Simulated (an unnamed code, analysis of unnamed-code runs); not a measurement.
**A hop of Rb in RbMgF3 (Pm-3m), charge −1**

How high is the barrier when Rb changes place in RbMgF3 (Pm-3m)? The case: V_Rb hop (4.1 Å), charge −1, in a cell of 40 host atoms with 1 Rb taken out.

Program: the unnamed code. Level of theory: plane-wave PAW DFT, r2SCAN; nudged elastic band between two relaxed defect structures at fixed charge in a uniform background. Results are calculated unless marked as measured.

## 1. The starting structure

The cell holds 39 atoms: 7 Rb, 8 Mg and 24 F. Its edges and angles: a = 8.120 Å, b = 8.120 Å, c = 8.120 Å, α = 90.0°, β = 90.0°, γ = 90.0°. It derives from RbMgF3 (space group Pm-3m). Nearest the centre at fractional (0.500, 0.750, 0.500): Rb26 at 2.03 Å, F20 at 2.03 Å, F37 at 2.03 Å, F33 at 2.03 Å, F39 at 2.03 Å, Mg17 at 2.87 Å, Mg12 at 2.87 Å, Mg32 at 2.87 Å. The cell carries charge −1.

The cell's shortest repeat is 8.1 Å.

## 2. Relaxation of the start point, charge −1

A barrier is counted from a minimum, so both ends are relaxed first. Small random displacements break the symmetry of the ideal sites, so that the defect can distort if it gains by it. The charge of −1 is set by the electron count, and a uniform background keeps the cell neutral.

qm1.start/input.yaml reads:

```yaml
crystal:
  lattice:
    - [8.12006156, 0.0, 0.0]
    - [0.0, 8.12006156, 0.0]
    - [0.0, 0.0, 8.12006156]
  atoms:
    - { symbol: Rb, position: [0.0, 0.0, 0.0] }
    - { symbol: Mg, position: [0.25, 0.25, 0.25] }
    - { symbol: F, position: [0.0, 0.25, 0.25] }
    - { symbol: F, position: [0.25, 0.0, 0.25] }
    - { symbol: F, position: [0.25, 0.25, 0.0] }
    - { symbol: Rb, position: [0.0, 0.0, 0.5] }
    - { symbol: Mg, position: [0.25, 0.25, 0.75] }
    - { symbol: F, position: [0.0, 0.25, 0.75] }
    - { symbol: F, position: [0.25, 0.0, 0.75] }
    - { symbol: F, position: [0.25, 0.25, 0.5] }
    - { symbol: Rb, position: [0.0, 0.5, 0.0] }
    - { symbol: Mg, position: [0.25, 0.75, 0.25] }
    - { symbol: F, position: [0.0, 0.75, 0.25] }
    - { symbol: F, position: [0.25, 0.5, 0.25] }
    - { symbol: F, position: [0.25, 0.75, 0.0] }
    - { symbol: Rb, position: [0.0, 0.5, 0.5] }
    - { symbol: Mg, position: [0.25, 0.75, 0.75] }
    - { symbol: F, position: [0.0, 0.75, 0.75] }
    - { symbol: F, position: [0.25, 0.5, 0.75] }
    - { symbol: F, position: [0.25, 0.75, 0.5] }
    - { symbol: Rb, position: [0.5, 0.0, 0.0] }
    - { symbol: Mg, position: [0.75, 0.25, 0.25] }
    - { symbol: F, position: [0.5, 0.25, 0.25] }
    - { symbol: F, position: [0.75, 0.0, 0.25] }
    - { symbol: F, position: [0.75, 0.25, 0.0] }
    - { symbol: Rb, position: [0.5, 0.0, 0.5] }
    - { symbol: Mg, position: [0.75, 0.25, 0.75] }
    - { symbol: F, position: [0.5, 0.25, 0.75] }
    - { symbol: F, position: [0.75, 0.0, 0.75] }
    - { symbol: F, position: [0.75, 0.25, 0.5] }
    - { symbol: Rb, position: [0.5, 0.5, 0.0] }
    - { symbol: Mg, position: [0.75, 0.75, 0.25] }
    - { symbol: F, position: [0.5, 0.75, 0.25] }
    - { symbol: F, position: [0.75, 0.5, 0.25] }
    - { symbol: F, position: [0.75, 0.75, 0.0] }
    - { symbol: Mg, position: [0.75, 0.75, 0.75] }
    - { symbol: F, position: [0.5, 0.75, 0.75] }
    - { symbol: F, position: [0.75, 0.5, 0.75] }
    - { symbol: F, position: [0.75, 0.75, 0.5] }
total_charge: -1
basis:
  ecutwfc: 500
  xc_grid: 2
hamiltonian:
  xc: r2scan
kpoints:
  mp_grid: { grid: [1, 1, 1] }
scf:
  occupations: { method: fixed }
  max_iter: 100
output:
  forces: true
relax:
  f_tol: 0.015
  max_steps: 70
  random_displacement: { amplitude: 0.03, seed: 2469 }
```

Launch:

```
> dft run input.yaml --threads 4 --pin off --max-ram 7536MiB --backend cpu --events-out ev --progress --plain --runs-dir out
```

Numbers of over 12 decimals in the logs are rounded to 6 here.

What it wrote:

```text
[... repeated set-up lines and file paths are left out, and long positions are rounded to six places ...]
The last accepted step is kept in <dir> (removed where the run ends without a failure and the disk answers)
Engine: dft, aarch64-unknown-linux-gnu
Pseudopotentials: kind: paw
Pseudopotential: Rb, paw, valence charge 9, recommended cutoff 500 eV (meta_gga), Rb.paw
Pseudopotential: Mg, paw, valence charge 10, recommended cutoff 500 eV (meta_gga), Mg.paw
Pseudopotential: F, paw, valence charge 7, recommended cutoff 500 eV (meta_gga), F.paw
Functional definition: r2SCAN
  parameter k0 = 0.174
  parameter k1 = 0.065
  parameter a1 = 4.9479
  exchange = r2scan_x(k0 = k0, k1 = k1, a1 = a1)
  correlation = r2scan_c
Crystal: 39 atoms, lattice volume = 535.400 Å³
Basis set: ecut = 500 eV, 13613 PW (Γ), exchange–correlation on 120×120×120 points (8 copies of the dense FFT grid, shifted against one another)
Bands: 195, of which v1, the nominal top of the filled ones, is band 156 counted from 1 (155 counted from 0)
Symmetry: 1 space group operations
k-points: 1
Non-local potential: Rb, projectors of the file, l = 0: 3, l = 1: 2, l = 2: 2
Non-local potential: Mg, projectors of the file, l = 0: 3, l = 1: 2, l = 2: 1
Non-local potential: F, projectors of the file, l = 0: 2, l = 1: 2, l = 2: 1
PAW form: soft (Blöchl's): semilocal exchange-correlation on the pseudo side does not see the compensation charge
PAW frozen core: Rb, regenerated for the run's functional (the file was generated under x = pbe(κ = 0.804, μ = 0.219515), c = pbe(β = 0.066725))
PAW frozen core: Mg, regenerated for the run's functional (the file was generated under x = pbe(κ = 0.804, μ = 0.219515), c = pbe(β = 0.066725))
PAW frozen core: F, regenerated for the run's functional (the file was generated under x = pbe(κ = 0.804, μ = 0.219515), c = pbe(β = 0.066725))
PAW one-centre angular grid: Rb, 302 points (default); XC on 160 Gauss nodes
PAW one-centre angular grid: Mg, 302 points (default); XC on 224 Gauss nodes
PAW one-centre angular grid: F, 302 points (default); XC on 160 Gauss nodes
Initial density: superposition of atomic densities (neutral atoms scaled as one to the charged cell's electrons: chi_scale 0, normalization atom), corrected by the library's trained network
Initial wavefunctions: pseudopotential atomic-orbital guess
Functional: x = r2scan, c = r2scan; τ floored in thin density (d = 2e-4 eV/Å³)
SCF iter   1: F=—  HF=-57852.741356 eV  |F-HF|=—  |Δ(HF+E_count)|=         —  Δρ=5.87e-3  dr2=1.32e-1  dr2_τ=7.07e-1  ethr=1.77e-3  ⟨swp⟩=6.0  Hψ=589  notcnv=0  defer=34
preconditioner: auto → Resta (q_TF=auto, 2.493 Å⁻¹)  ε∞=2.6  [insulator: Δε(μ)=8.121 eV  Ē_g=20.058 eV  n_scr=146 (ndim 8)  ℏωp=25.3 eV  f_vac=0.062  ε∞_Penn≈2.6]
SCF iter   2: F=—  HF=-57853.602444 eV  |F-HF|=—  |Δ(HF+E_count)|=   8.61e-1  Δρ=3.56e-3  dr2=5.69e-2  dr2_τ=3.46e-3  ethr=4.22e-5  ⟨swp⟩=3.0  Hψ=343  notcnv=0  defer=37
SCF iter   3: F=—  HF=-57853.591917 eV  |F-HF|=—  |Δ(HF+E_count)|=   1.05e-2  Δρ=1.57e-3  dr2=8.09e-3  dr2_τ=9.71e-4  ethr=1.82e-5  ⟨swp⟩=4.0  Hψ=326  notcnv=0  defer=37
SCF iter   4: F=—  HF=-57853.591377 eV  |F-HF|=—  |Δ(HF+E_count)|=   5.40e-4  Δρ=3.86e-4  dr2=6.31e-4  dr2_τ=7.08e-5  ethr=2.59e-6  ⟨swp⟩=2.0  Hψ=284  notcnv=0  defer=37
SCF iter   5: F=—  HF=-57853.591728 eV  |F-HF|=—  |Δ(HF+E_count)|=   3.52e-4  Δρ=1.03e-4  dr2=7.22e-5  dr2_τ=1.94e-5  ethr=2.02e-7  ⟨swp⟩=2.0  Hψ=321  notcnv=0  defer=37
SCF iter   6: F=—  HF=-57853.591789 eV  |F-HF|=—  |Δ(HF+E_count)|=   6.06e-5  Δρ=4.40e-5  dr2=1.31e-5  dr2_τ=1.07e-6  ethr=2.31e-8  ⟨swp⟩=2.0  Hψ=314  notcnv=0  defer=37
SCF iter   7: F=-57853.591809 eV  HF=-57853.591809 eV  |F-HF|=3.11e-7  |Δ(HF+E_count)|=   1.98e-5  Δρ=3.58e-5  dr2=4.03e-6  dr2_τ=3.95e-7  ethr=1.80e-9  ⟨swp⟩=4.0  Hψ=635  notcnv=0
SCF 1 converged in 7 iterations: F = -57853.591809 eV  dr2 = 4.03e-6
  greatest PAW one-centre occupation: 1.000 electrons in one spin orbital (limit 2), on the Mg atom at site 35 (counted from 0), in its partial waves of l = 0
relax step   1: F+E_penalty+E_count = -57853.59180916 eV  Δ(F+E_penalty+E_count) = +0.000e0 eV  max|allowed force component| = 7.851e-1 eV/Å  Δτ_max = 0.0000 Å  (7 SCF iters, dr2 threshold 5.63e-6 eV, accepted)
[... the SCF cycles and remarks between the steps are left out from here to the last step ...]
relax step   2: F+E_penalty+E_count = -57853.77977668 eV  Δ(F+E_penalty+E_count) = -1.880e-1 eV  max|allowed force component| = 4.540e-1 eV/Å  Δτ_max = 0.1390 Å  (6 SCF iters, dr2 threshold 3.85e-5 eV, accepted)
relax step   3: F+E_penalty+E_count = -57853.98810380 eV  Δ(F+E_penalty+E_count) = -2.083e-1 eV  max|allowed force component| = 4.650e-2 eV/Å  Δτ_max = 0.1064 Å  (6 SCF iters, dr2 threshold 1.29e-5 eV, accepted)
SCF iter   1: F=—  HF=-57853.987785 eV  |F-HF|=—  |Δ(HF+E_count)|=         —  Δρ=8.26e-4  dr2=1.77e-3  dr2_τ=1.12e-2  ethr=6.50e-6  ⟨swp⟩=6.0  Hψ=389  notcnv=0  defer=37
SCF iter   2: F=—  HF=-57853.989623 eV  |F-HF|=—  |Δ(HF+E_count)|=   1.84e-3  Δρ=4.19e-4  dr2=4.71e-4  dr2_τ=4.70e-5  ethr=5.68e-7  ⟨swp⟩=2.0  Hψ=347  notcnv=0  defer=37
SCF iter   3: F=—  HF=-57853.989699 eV  |F-HF|=—  |Δ(HF+E_count)|=   7.59e-5  Δρ=7.44e-5  dr2=1.71e-5  dr2_τ=3.15e-6  ethr=1.51e-7  ⟨swp⟩=2.0  Hψ=266  notcnv=0  defer=35
SCF iter   4: F=—  HF=-57853.989586 eV  |F-HF|=—  |Δ(HF+E_count)|=   1.12e-4  Δρ=2.73e-5  dr2=1.84e-6  dr2_τ=2.55e-7  ethr=5.48e-9  ⟨swp⟩=2.0  Hψ=316  notcnv=0  defer=35
SCF iter   5: F=—  HF=-57853.989587 eV  |F-HF|=—  |Δ(HF+E_count)|=   7.64e-7  Δρ=1.01e-5  dr2=3.54e-7  dr2_τ=3.26e-8  ethr=5.89e-10  ⟨swp⟩=2.0  Hψ=277  notcnv=0  defer=35
SCF iter   6: F=-57853.989587 eV  HF=-57853.989587 eV  |F-HF|=1.91e-8  |Δ(HF+E_count)|=   8.06e-8  Δρ=2.63e-6  dr2=3.63e-8  dr2_τ=1.97e-9  ethr=3.21e-11  ⟨swp⟩=4.0  Hψ=633  notcnv=0
SCF 4 converged in 6 iterations: F = -57853.989587 eV  dr2 = 3.63e-8
relax step   4: F+E_penalty+E_count = -57853.98958734 eV  Δ(F+E_penalty+E_count) = -1.484e-3 eV  max|allowed force component| = 1.578e-3 eV/Å  Δτ_max = 0.0058 Å  (6 SCF iters, accepted)
SCF converged after 6 iterations
the last check of whether an eigenvalue changes by more than its tolerance under the output density was not made (final_scf_spared)
Free energy (F): -57853.989587 eV
Harris-Foulkes:  -57853.989587 eV  (|F-HF|=1.91e-8)
Internal energy: -57853.989587 eV  (E = F + TS)
E sigma→0 (E₀):  -57853.989587 eV
Fermi energy:    2.045800 eV
--- Per-component energies (eV) ---
  E_band       = -4146.502705
  E_kinetic    = 7013.465008
  E_local      = -30853.683651  (includes V_loc(G=0)·N_el)
  E_nonlocal   = 3718.826923
  E_hartree    = 11092.814744
  E_xc         = -3030.667664
  E_vxc        = -4216.751523  (∫ρ·V_xc dr)
  E_paw        = -25691.288534  (= ΣΔE_a)
  E_vpaw       = -2280.929702  (= ΣTr[D̂ρ^β])
  E_aug_tail   = 0.022953  (compensation charges beyond the density's cutoff)
  E_vtau       = 286.909652  (kinetic-family band-sum trace: ∫τ·v_τ [+ j·A + Jᵃ·Aᵃ] dr)
  E_ewald      = -20101.487813
  E_core_change = -1.991554  (= ΣΔE_core)
  E_smearing   = -0.000000  (= −TS)
  E_closure    = -0.000000  (closes the sum)
  E_deformation_potential = -13.987417  (in the stress; not in F)
  Σ components = -57853.989587   (vs F -57853.989587, Δ=0.00e0)
--- Forces (eV/Å), atoms counted from 1 ---
  atom   1  Rb     0.00041859     0.00048615    -0.00010566
  atom   2  Mg    -0.00076830    -0.00029845    -0.00055358
  atom   3  F      0.00007078     0.00006159    -0.00002994
  atom   4  F     -0.00003189     0.00092974    -0.00013221
  atom   5  F      0.00007415     0.00004074     0.00028268
  atom   6  Rb     0.00044474     0.00018418     0.00013845
  atom   7  Mg    -0.00119735    -0.00116009     0.00121733
  atom   8  F      0.00036430     0.00045460     0.00009438
  atom   9  F     -0.00000229     0.00110417     0.00021495
  atom  10  F     -0.00011471     0.00019551    -0.00013637
  atom  11  Rb     0.00046720     0.00056264     0.00035444
  atom  12  Mg    -0.00119712     0.00126060    -0.00111185
  atom  13  F      0.00029301     0.00055358    -0.00002934
  atom  14  F     -0.00014416    -0.00010773    -0.00060330
  atom  15  F     -0.00003307     0.00064774     0.00011616
  atom  16  Rb     0.00041302     0.00043975    -0.00028873
  atom  17  Mg    -0.00088805     0.00066084     0.00168018
  atom  18  F      0.00006783     0.00069889    -0.00003848
  atom  19  F     -0.00011836     0.00006717     0.00022289
  atom  20  F      0.00003295     0.00055531    -0.00029812
  atom  21  Rb    -0.00008789     0.00022252     0.00010984
  atom  22  Mg     0.00139899    -0.00020929    -0.00109822
  atom  23  F      0.00012085    -0.00000488    -0.00065517
  atom  24  F      0.00024610     0.00094167    -0.00028307
  atom  25  F      0.00041615     0.00055195     0.00025357
  atom  26  Rb    -0.00039810     0.00039197     0.00013790
  atom  27  Mg     0.00134956    -0.00107620     0.00131390
  atom  28  F      0.00032938     0.00027264     0.00082102
  atom  29  F      0.00006643     0.00096890     0.00039799
  atom  30  F      0.00063311     0.00011355    -0.00010248
  atom  31  Rb     0.00015077     0.00021921     0.00034808
  atom  32  Mg     0.00061529     0.00141539    -0.00072602
  atom  33  F      0.00004657     0.00036655    -0.00033731
  atom  34  F      0.00053024    -0.00016923     0.00014161
  atom  35  F      0.00045752     0.00028707     0.00039003
  atom  36  Mg     0.00115768     0.00120282     0.00084154
  atom  37  F      0.00037450     0.00095805     0.00037473
  atom  38  F      0.00045320    -0.00021560     0.00048243
  atom  39  F      0.00023823     0.00103757     0.00057538
  max |Σ_I F_I| component: 1.46e-2 eV/Å
--- Relaxed structure (4 steps of the walk, 4 accepted, 0 SCFs on fresh bases) ---
  F+E_penalty+E_count = -57853.98958734 eV   max|allowed force component| = 1.578e-3 eV/Å
  atoms:
    - { symbol: Rb, position: [-0.000140, -0.000320, -8.206202923544516e-5] }
    - { symbol: Mg, position: [0.253496, 0.253307, 0.253550] }
    - { symbol: F, position: [-0.000143, 0.249604, 0.249834] }
    - { symbol: F, position: [0.249789, -0.000335, 0.249839] }
    - { symbol: F, position: [0.249789, 0.249608, -9.281814171622887e-5] }
    - { symbol: Rb, position: [-0.000156, -0.000338, 0.499913] }
    - { symbol: Mg, position: [0.253502, 0.253321, 0.746262] }
    - { symbol: F, position: [-0.000149, 0.249595, 0.749988] }
    - { symbol: F, position: [0.249789, -0.000334, 0.749987] }
    - { symbol: F, position: [0.245899, 0.245711, 0.499910] }
    - { symbol: Rb, position: [-0.000151, 0.499673, -0.000101] }
    - { symbol: Mg, position: [0.253513, 0.746022, 0.253562] }
    - { symbol: F, position: [-0.000138, 0.749733, 0.249835] }
    - { symbol: F, position: [0.245921, 0.499664, 0.245990] }
    - { symbol: F, position: [0.249797, 0.749734, -8.556486406128663e-5] }
    - { symbol: Rb, position: [-0.000144, 0.499672, 0.499922] }
    - { symbol: Mg, position: [0.253502, 0.746035, 0.746260] }
    - { symbol: F, position: [-0.000140, 0.749734, 0.749991] }
    - { symbol: F, position: [0.245920, 0.499668, 0.753846] }
    - { symbol: F, position: [0.245920, 0.753609, 0.499914] }
    - { symbol: Rb, position: [0.499867, -0.000339, -9.627434881492388e-5] }
    - { symbol: Mg, position: [0.746208, 0.253308, 0.253552] }
    - { symbol: F, position: [0.499851, 0.245722, 0.245979] }
    - { symbol: F, position: [0.749936, -0.000336, 0.249850] }
    - { symbol: F, position: [0.749914, 0.249583, -9.611326725034793e-5] }
    - { symbol: Rb, position: [0.499877, -0.000324, 0.499909] }
    - { symbol: Mg, position: [0.746206, 0.253320, 0.746259] }
    - { symbol: F, position: [0.499850, 0.245725, 0.753831] }
    - { symbol: F, position: [0.749932, -0.000337, 0.749963] }
    - { symbol: F, position: [0.753792, 0.245737, 0.499907] }
    - { symbol: Rb, position: [0.499855, 0.499683, -9.43091756148272e-5] }
    - { symbol: Mg, position: [0.746225, 0.746016, 0.253547] }
    - { symbol: F, position: [0.499864, 0.753607, 0.245989] }
    - { symbol: F, position: [0.753788, 0.499661, 0.245952] }
    - { symbol: F, position: [0.749920, 0.749751, -9.860020380026276e-5] }
    - { symbol: Mg, position: [0.746210, 0.746022, 0.746259] }
    - { symbol: F, position: [0.499852, 0.753584, 0.753825] }
    - { symbol: F, position: [0.753780, 0.499668, 0.753837] }
    - { symbol: F, position: [0.753793, 0.753567, 0.499897] }
```

Elapsed: 17 s, on 4 threads of Arm Neoverse V1, shared host; peak memory 0.77 GiB.

The steps of the relaxation:

```csv
step,energy less that of the first step (eV),largest force component (eV/Å)
1,0.0000,0.7851
2,-0.1880,0.4540
3,-0.3963,0.0465
4,-0.3978,0.0016
```

The atoms that moved most (Å, from the sites as typed, ahead of the random displacement, the mean shift of all atoms taken out):

```csv
atom,dx,dy,dz,length
Mg12,0.030,-0.030,0.030,0.051
Mg27,-0.030,0.030,-0.030,0.051
Mg7,0.030,0.030,-0.030,0.051
Mg36,-0.030,-0.030,-0.030,0.051
Mg22,-0.030,0.030,0.030,0.051
Mg17,0.030,-0.029,-0.030,0.051
Mg2,0.030,0.030,0.030,0.051
Mg32,-0.029,-0.030,0.030,0.051
```

The relaxed structure:

```xyz
39
Lattice="8.1201 0.0000 0.0000 0.0000 8.1201 0.0000 0.0000 0.0000 8.1201" Properties=species:S:1:pos:R:3 pbc="T T T"
Rb   -0.0011   -0.0026   -0.0007
Mg    2.0584    2.0569    2.0588
F    -0.0012    2.0268    2.0287
F     2.0283   -0.0027    2.0287
F     2.0283    2.0268   -0.0008
Rb   -0.0013   -0.0027    4.0593
Mg    2.0585    2.0570    6.0597
F    -0.0012    2.0267    6.0899
F     2.0283   -0.0027    6.0899
F     1.9967    1.9952    4.0593
Rb   -0.0012    4.0574   -0.0008
Mg    2.0585    6.0577    2.0589
F    -0.0011    6.0879    2.0287
F     1.9969    4.0573    1.9975
F     2.0284    6.0879   -0.0007
Rb   -0.0012    4.0574    4.0594
Mg    2.0585    6.0579    6.0597
F    -0.0011    6.0879    6.0900
F     1.9969    4.0573    6.1213
F     1.9969    6.1194    4.0593
Rb    4.0590   -0.0027   -0.0008
Mg    6.0593    2.0569    2.0589
F     4.0588    1.9953    1.9974
F     6.0895   -0.0027    2.0288
F     6.0893    2.0266   -0.0008
Rb    4.0590   -0.0026    4.0593
Mg    6.0592    2.0570    6.0597
F     4.0588    1.9953    6.1212
F     6.0895   -0.0027    6.0897
F     6.1208    1.9954    4.0593
Rb    4.0589    4.0575   -0.0008
Mg    6.0594    6.0577    2.0588
F     4.0589    6.1193    1.9974
F     6.1208    4.0573    1.9971
F     6.0894    6.0880   -0.0008
Mg    6.0593    6.0577    6.0597
F     4.0588    6.1191    6.1211
F     6.1207    4.0573    6.1212
F     6.1208    6.1190    4.0592
```

Neighbours of Rb26 at the end:

```csv
atom,distance (Å)
F28,2.871
F30,2.871
F23,2.871
F33,2.871
F37,2.871
F10,2.871
F20,2.871
F39,2.871
F29,2.872
F24,2.872
F4,2.872
F9,2.872
```

Read from the output:

```yaml
free_energy: -57853.9896 eV
largest_move_from_the_ideal_geometry_of_this_structure_a_common_shift_of_the_far_atoms_taken_out: 0.05137 Å
```

The relaxation gained 0.398 eV and ended with a largest force component of 0.0017 eV/Å.

(Continued in part 2 of 4.)

[Logs are printed without paths, hosts, clocks, repeated set-up lines and the standing remarks that a program may print on its own settings, such as how far it seeks lower states.]

[Hosts, paths, dates, database ids (printed as entryN), source tags and the programs' standing remarks are cut or masked in the printed files.]
